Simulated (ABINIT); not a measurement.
CaS (Oldhamite), treated twice.

The database entry behind the starting cell differs from later determinations by our own check (0.1 to 0.3 % short, probably kX units), so it need not match the best structure at ambient conditions.

```xyz
2
Lattice="0.0000 2.8430 2.8430 2.8430 0.0000 2.8430 2.8430 2.8430 0.0000" Properties=species:S:1:pos:R:3 pbc="T T T"
Ca    0.0000    0.0000    0.0000
S     2.8430    2.8430    2.8430
```

The cell and positions come from the Crystallography Open Database and are kept as given unless a step says otherwise.

The first (ABINIT, G0W0 on PBE, norm-conserving files, 4×4×4 mesh, 176 bands, screening to 195.9 eV, Godby-Needs plasmon pole) moved the gap on the mesh from 2.35 eV to 4.26 eV.

**Question.** What gap does the second give (ABINIT, evGW0 on PBE, norm-conserving files, 4×4×4 mesh, 176 bands, screening to 195.9 eV, Godby-Needs plasmon pole, carried to self-consistency)?

4.57 eV, that is +0.32 eV from the first. Updating the levels in G widens the gap a little.

The 4×4×4 mesh is coarse for this cell, which bears on the long-range parts of exchange and screening.

Wall times in the study that this comes from, which may hold more runs than are used here (ABINIT, PBE, CaS, 2 atoms, cutoff 28 Ha), all on 4 MPI ranks of Intel Xeon Platinum 8259CL at 2.50GHz (Skylake/Cascade Lake), shared host:

| run | k-mesh | bands | screening cutoff | frequencies | runs | wall time |
| --- | --- | --- | --- | --- | --- | --- |
| SCF | 6×6×6 | – | – | – | 1 | 9.6 s |
| states at fixed density | 4×4×4 | 184 | – | – | 1 | 23 s |
| screening | 4×4×4 | 176 | 7.2 Ha | plasmon pole | 1 | 41 s |
| G0W0 self-energy | 4×4×4 | 176 | 7.2 Ha | plasmon pole | 1 | 24 s |
| evGW0 self-energy, one cycle | 4×4×4 | 176 | 7.2 Ha | plasmon pole | 5 | 7.4 to 10 min each |

Each time is that of one step. Some steps read the files of earlier runs, which need not all be listed here.

[Paths, hosts, dates, memory and timing lines, banners, echoed tables and standing remarks are left out of the program output.]

[Logs are printed without paths, hosts, clocks, repeated set-up lines and the standing remarks that a program may print on its own settings, such as how far it seeks lower states.]

[Runs of the session that timed out or met a known fault of the program may be left out.]

[Hosts, paths, dates, database ids (printed as entryN), source tags and the programs' standing remarks are cut or masked in the printed files.]

[G0W0 gaps are taken among the corrected bands and points alone; a level outside them can change the order at an edge.]

[Where the unnamed code stands beside ABINIT at settings called matched, ABINIT's density can come from a denser mesh and the files from another edition; pairs whose starting gaps differed by over 0.03 eV were left out, so agreement reads better than it is.]
